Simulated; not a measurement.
# Charge state −1 of Sn_Ga in GaP (F-43m)

Wanted: the geometry of Sn_Ga at charge −1 in GaP (F-43m), and the states that it brings. We take a cell of 54 host atoms with 1 Ga taken out and 1 Sn put in.

Calculated with an electronic-structure code; plane-wave PAW DFT, r2SCAN and HSE06; relaxation and single points of a defect supercell at fixed charge in a uniform background.

Most raw output is cut from this account.

### 1. Starting point

The cell holds 54 atoms: 26 Ga, 27 P and 1 Sn. Its edges and angles: a = 11.565 Å, b = 11.565 Å, c = 11.565 Å, α = 60.0°, β = 60.0°, γ = 60.0°. It derives from GaP (space group F-43m). Nearest the centre at fractional (0.667, 0.333, 0.667): Sn47 at 0.00 Å, P24 at 2.36 Å, P40 at 2.36 Å, P28 at 2.36 Å, P22 at 2.36 Å, Ga41 at 3.85 Å, Ga11 at 3.85 Å, Ga5 at 3.85 Å. The cell carries charge −1.

Coordinates:

```xyz
54
Lattice="0.0000 8.1774 8.1774 8.1774 0.0000 8.1774 8.1774 8.1774 0.0000" Properties=species:S:1:pos:R:3 pbc="T T T"
Ga    0.0000    0.0000    0.0000
P     4.0887    4.0887    4.0887
Ga    2.7258    2.7258    0.0000
P     6.8145    6.8145    4.0887
Ga    5.4517    5.4517    0.0000
P     9.5404    9.5404    4.0887
Ga    2.7258    0.0000    2.7258
P     6.8145    4.0887    6.8145
Ga    5.4516    2.7258    2.7258
P     9.5403    6.8145    6.8145
Ga    8.1774    5.4517    2.7258
P    12.2662    9.5404    6.8145
Ga    5.4517    0.0000    5.4517
P     9.5404    4.0887    9.5404
Ga    8.1774    2.7258    5.4517
P    12.2662    6.8145    9.5404
Ga   10.9033    5.4517    5.4517
P    14.9920    9.5404    9.5404
Ga    0.0000    2.7258    2.7258
P     4.0887    6.8145    6.8145
Ga    2.7258    5.4516    2.7258
P     6.8145    9.5403    6.8145
Ga    5.4517    8.1774    2.7258
P     9.5404   12.2662    6.8145
Ga    2.7258    2.7258    5.4516
P     6.8145    6.8145    9.5403
Ga    5.4516    5.4516    5.4516
P     9.5403    9.5403    9.5403
Ga    8.1774    8.1774    5.4516
P    12.2662   12.2662    9.5403
Ga    5.4517    2.7258    8.1774
P     9.5404    6.8145   12.2662
Ga    8.1774    5.4516    8.1774
P    12.2662    9.5403   12.2662
Ga   10.9033    8.1774    8.1774
P    14.9920   12.2662   12.2662
Ga    0.0000    5.4517    5.4517
P     4.0887    9.5404    9.5404
Ga    2.7258    8.1774    5.4517
P     6.8145   12.2662    9.5404
Ga    5.4517   10.9033    5.4517
P     9.5404   14.9920    9.5404
Ga    2.7258    5.4517    8.1774
P     6.8145    9.5404   12.2662
Ga    5.4516    8.1774    8.1774
P     9.5403   12.2662   12.2662
Sn    8.1774   10.9033    8.1774
P    12.2662   14.9920   12.2662
Ga    5.4517    5.4517   10.9033
P     9.5404    9.5404   14.9920
Ga    8.1774    8.1774   10.9033
P    12.2662   12.2662   14.9920
Ga   10.9033   10.9033   10.9033
P    14.9920   14.9920   14.9920
```

Screening for the image-charge correction: ε∞ = 10.68, ε0 = 12.72, computed on the host (DFPT, PBEsol).

The cell's shortest repeat is 11.6 Å.

### 2. Relaxing the atoms, r2SCAN

Random displacements of about 0.05 Å break the site symmetry at the start, so that the relaxation can reach a distorted minimum if there is one. Forces are taken on a 2×2×2 shifted mesh. The cell holds 1 electron more than the neutral one, with a uniform background that keeps it neutral on the whole.

Input file qm1.relax/input.yaml:

```yaml
crystal:
  lattice:
    - [0.0, 2.7258125, 2.7258125]
    - [2.7258125, 0.0, 2.7258125]
    - [2.7258125, 2.7258125, 0.0]
  atoms:
    - { symbol: Ga, position: [0.0, 0.0, 0.0] }
    - { symbol: P, position: [0.75, 0.75, 0.75] }
  supercell: [3, 3, 3]
  defects: [{ substitution: { at: 46, symbol: Sn } }]
total_charge: -1
basis:
  ecutwfc: 500
  xc_grid: 2
hamiltonian:
  xc: r2scan
  pseudopotentials: { kind: paw, paw: { folder: soft_1 } }
kpoints:
  mp_grid: { grid: [2, 2, 2], shift: [0.5, 0.5, 0.5] }
scf:
  occupations: { method: fixed }
  max_iter: 100
output:
  forces: true
  charged_corrections:
    epsilon: 10.68
    static_epsilon: 12.72
    defect_position: [0.666667, 0.333333, 0.666667]
relax:
  f_tol: 0.02
  max_steps: 60
  random_displacement: { amplitude: 0.05, seed: 2584 }
checkpoint:
  write: "../qm1.relax.run"
  compress: false
  write_wavefunctions: true
  write_every: 100000
```

Run with:

```console
$ dft run input.yaml --threads 32 --pin off --max-ram 84787MiB --backend cuda --events-out ev --progress --plain --runs-dir out --max-vram 78GiB
```

Run time: 11 s. Hardware: 1 × NVIDIA GB200 with 32 threads of Arm Neoverse V2, shared host; peak memory 3.1 GiB; 40 s of CPU time.

The steps of the relaxation:

| step | energy less that of the first step (eV) | largest force component (eV/Å) |
| --- | --- | --- |
| 1 | 0.0000 | 2.3770 |
| 2 | -1.4352 | 0.5050 |
| 3 | -1.5473 | 0.4658 |
| 4 | -1.5712 | 0.1594 |
| 5 | -1.5843 | 0.0198 |
| 6 | -1.5843 | 0.0198 |

The atoms that moved most (Å, from the sites as typed, ahead of the random displacement, the mean shift of all atoms taken out):

| atom | dx | dy | dz | length |
| --- | --- | --- | --- | --- |
| P40 | -0.151 | 0.098 | 0.100 | 0.206 |
| P24 | 0.099 | 0.098 | -0.151 | 0.205 |
| P28 | 0.097 | -0.147 | 0.098 | 0.201 |
| Sn47 | 0.078 | 0.083 | 0.079 | 0.139 |
| Ga9 | -0.041 | -0.019 | 0.034 | 0.056 |
| Ga5 | -0.042 | 0.033 | -0.016 | 0.056 |
| Ga37 | -0.015 | 0.033 | -0.042 | 0.056 |
| Ga25 | 0.032 | -0.018 | -0.041 | 0.055 |

The largest force component ends at 0.0198 eV/Å, within the tolerance of 0.02 eV/Å. The energy fell by 1.58 eV, counted from the randomly displaced start.

Neighbours of Sn47 at the end:

| atom | distance (Å) |
| --- | --- |
| P40 | 2.519 |
| P24 | 2.520 |
| P28 | 2.521 |
| P22 | 2.546 |
| Ga43 | 3.778 |
| Ga11 | 3.779 |
| Ga53 | 3.780 |
| Ga5 | 3.907 |
| Ga37 | 3.908 |
| Ga9 | 3.910 |
| Ga25 | 3.910 |
| Ga35 | 3.912 |
| Ga51 | 3.912 |
| Ga41 | 3.964 |
| Ga29 | 3.966 |
| Ga45 | 3.966 |

### 3. Single point on the relaxed structure

This run also reports how far each state near the gap is spread.

Input file qm1.semi/input.yaml:

```yaml
crystal:
  checkpoint: "../qm1.relax.run"
  host: checkpoint
total_charge: -1
basis:
  ecutwfc: 500
  xc_grid: 2
hamiltonian:
  xc: r2scan
  pseudopotentials: { kind: paw, paw: { folder: soft_1 } }
kpoints:
  mp_grid: { grid: [2, 2, 2], shift: [0.5, 0.5, 0.5] }
scf:
  occupations: { method: fixed }
  max_iter: 100
output:
  forces: true
  charged_corrections:
    epsilon: 10.68
    static_epsilon: 12.72
    defect_position: [0.666667, 0.333333, 0.666667]
  eigenvalues: true
  eigenstates: { localisation: true }
checkpoint:
  read: "../qm1.relax.run"
  write: "../qm1.semi.run"
  compress: false
  write_wavefunctions: false
  write_every: 100000
```

Run time: 3.2 s. Hardware: 1 × NVIDIA GB200 with 32 threads; peak memory 2.1 GiB.

From eigenstates.tsv, first k-point; energies on the run's zero. The participation number counts the atoms that a state is spread over, of 54; bands count from 0.

| spin | band | energy (eV) | occupation | participation | largest share on | share |
| --- | --- | --- | --- | --- | --- | --- |
| both | 238 | 6.100 | 2.00 | 47.2 | P14 | 0.03 |
| both | 239 | 6.269 | 2.00 | 45.5 | P32 | 0.03 |
| both | 240 | 6.271 | 2.00 | 45.5 | P2 | 0.03 |
| both | 241 | 6.843 | 2.00 | 42.9 | P32 | 0.03 |
| both | 242 | 6.845 | 2.00 | 42.9 | P2 | 0.03 |
| both | 243 | 8.769 | 2.00 | 15.4 | Sn47 | 0.16 |
| both | 244 | 9.065 | 0.00 | 49.5 | Ga21 | 0.03 |
| both | 245 | 9.101 | 0.00 | 53.1 | Sn47 | 0.03 |
| both | 246 | 9.101 | 0.00 | 53.2 | Sn47 | 0.03 |
| both | 247 | 9.232 | 0.00 | 45.6 | Sn47 | 0.06 |
| both | 248 | 9.408 | 0.00 | 46.1 | P28 | 0.04 |

Under r2SCAN at the first k-point of a 2×2×2 shifted mesh, the highest filled state is spread over 15 of 54 atoms, and the lowest empty one, 0.30 eV above it, is spread over 49 of 54 atoms.

### 4. Single point on the relaxed structure, HSE06

Exact exchange opens the gap and lessens the self-interaction that spreads bound carriers; this run is a single point, since a relaxation would cost many times more. This run also reports how far each state near the gap is spread.

qm1.hybm/input.yaml, as its differences from qm1.semi/input.yaml of step 3:

```diff
@@ -5,6 +5,6 @@
 basis:
-  ecutwfc: 500
+  ecutwfc: 420
   xc_grid: 2
 hamiltonian:
-  xc: r2scan
+  xc: hse06
   pseudopotentials: { kind: paw, paw: { folder: soft_1 } }
@@ -24,4 +24,3 @@
 checkpoint:
-  read: "../qm1.relax.run"
-  write: "../qm1.semi.run"
+  write: "../qm1.hybm.run"
   compress: false
```

It took 27 s on 1 × NVIDIA GB200 with 32 threads; peak memory 4.1 GiB; 2.1 min of CPU time.

Under HSE06 at a 2×2×2 shifted mesh the largest force component on this structure is 0.08 eV/Å.

Under HSE06 at the first k-point of a 2×2×2 shifted mesh, the highest filled state is spread over 15 of 54 atoms, and the lowest empty one, 0.40 eV above it, is spread over 50 of 54 atoms.

From the caveats of place-levels on the HSE06 run of this state at a 2×2×2 shifted mesh, each cut to its opening words:

- charge −1: how wide its charge is, is not read beside other atoms or cores, and a band state would take no correction
- charge −1: a band-filling correction moves a carrier to the host's band edge, which changes its energy by -0.040 eV

### 5. Outcome

| Item | Value |
| --- | --- |
| charge | −1 |
| total moment | none, the run has no spin polarisation |
| energy gained in the first finished relaxation of this state as set up | 1.58 eV, from the randomly displaced start |
| largest displacement from the ideal sites (r2SCAN) | 0.21 Å |
| neighbours of Sn47 (r2SCAN) | P 2.52, P 2.52, P 2.52, P 2.55, Ga 3.78, Ga 3.78, Ga 3.78 Å |
| move of Sn47 off its site | 0.14 Å |
| highest filled state at the first k-point (r2SCAN, 2×2×2 shifted mesh) | spread over 15 of 54 atoms |
| lowest empty state at the first k-point (r2SCAN, 2×2×2 shifted mesh) | 0.30 eV above it, spread over 49 of 54 atoms |
| highest filled state at the first k-point (HSE06, 2×2×2 shifted mesh) | spread over 15 of 54 atoms |
| lowest empty state at the first k-point (HSE06, 2×2×2 shifted mesh) | 0.40 eV above it, spread over 50 of 54 atoms |

**Reading.** At charge −1 the cell relaxes by 1.58 eV from its start (a figure that depends in part on that start) in its first finished relaxation; after the last one (r2SCAN) atoms stand up to 0.21 Å from the ideal sites; at the first k-point (r2SCAN, 2×2×2 shifted mesh) the highest filled state is spread over 15 of 54 atoms and the lowest empty one lies 0.30 eV above it. place-levels (HSE06) holds charge −1 at 0 μB, and puts (0/−1) at 2.38 eV (with band filling) above the valence top, with a gap of 2.29 eV. The energy fell by 1.584 eV from the randomly displaced start; against the sites as typed, P40 ends farthest off, by 0.21 Å, once the mean shift is taken out. Under r2SCAN at a 2×2×2 shifted mesh, the place-levels run that reads this state adds a band-filling term of -0.13 eV, which it does where it finds carriers beyond a band edge of the host. Under HSE06 at a 2×2×2 shifted mesh, the place-levels run that reads this state adds a band-filling term of -0.04 eV, which it does where it finds carriers beyond a band edge of the host. Filled and empty levels lie under 1 eV apart, and no spin-polarised run was made, so a triplet could lie lower. Keep in mind (r2SCAN results): r2SCAN makes the gap too small and tends to spread out bound carriers; spin–orbit coupling, which can matter with heavy atoms, is left out.

[Logs are printed without paths, hosts, clocks, repeated set-up lines and the standing remarks that a program may print on its own settings, such as how far it seeks lower states.]

[Hosts, paths, dates, database ids (printed as entryN), source tags and the programs' standing remarks are cut or masked in the printed files.]

[A defect's name tells the site on which it was built; relaxed atoms can leave that site.]

[For some hosts the program warned that the k-mesh of the response run may be too coarse for force constants and the static dielectric constant; such warnings are not shown here.]
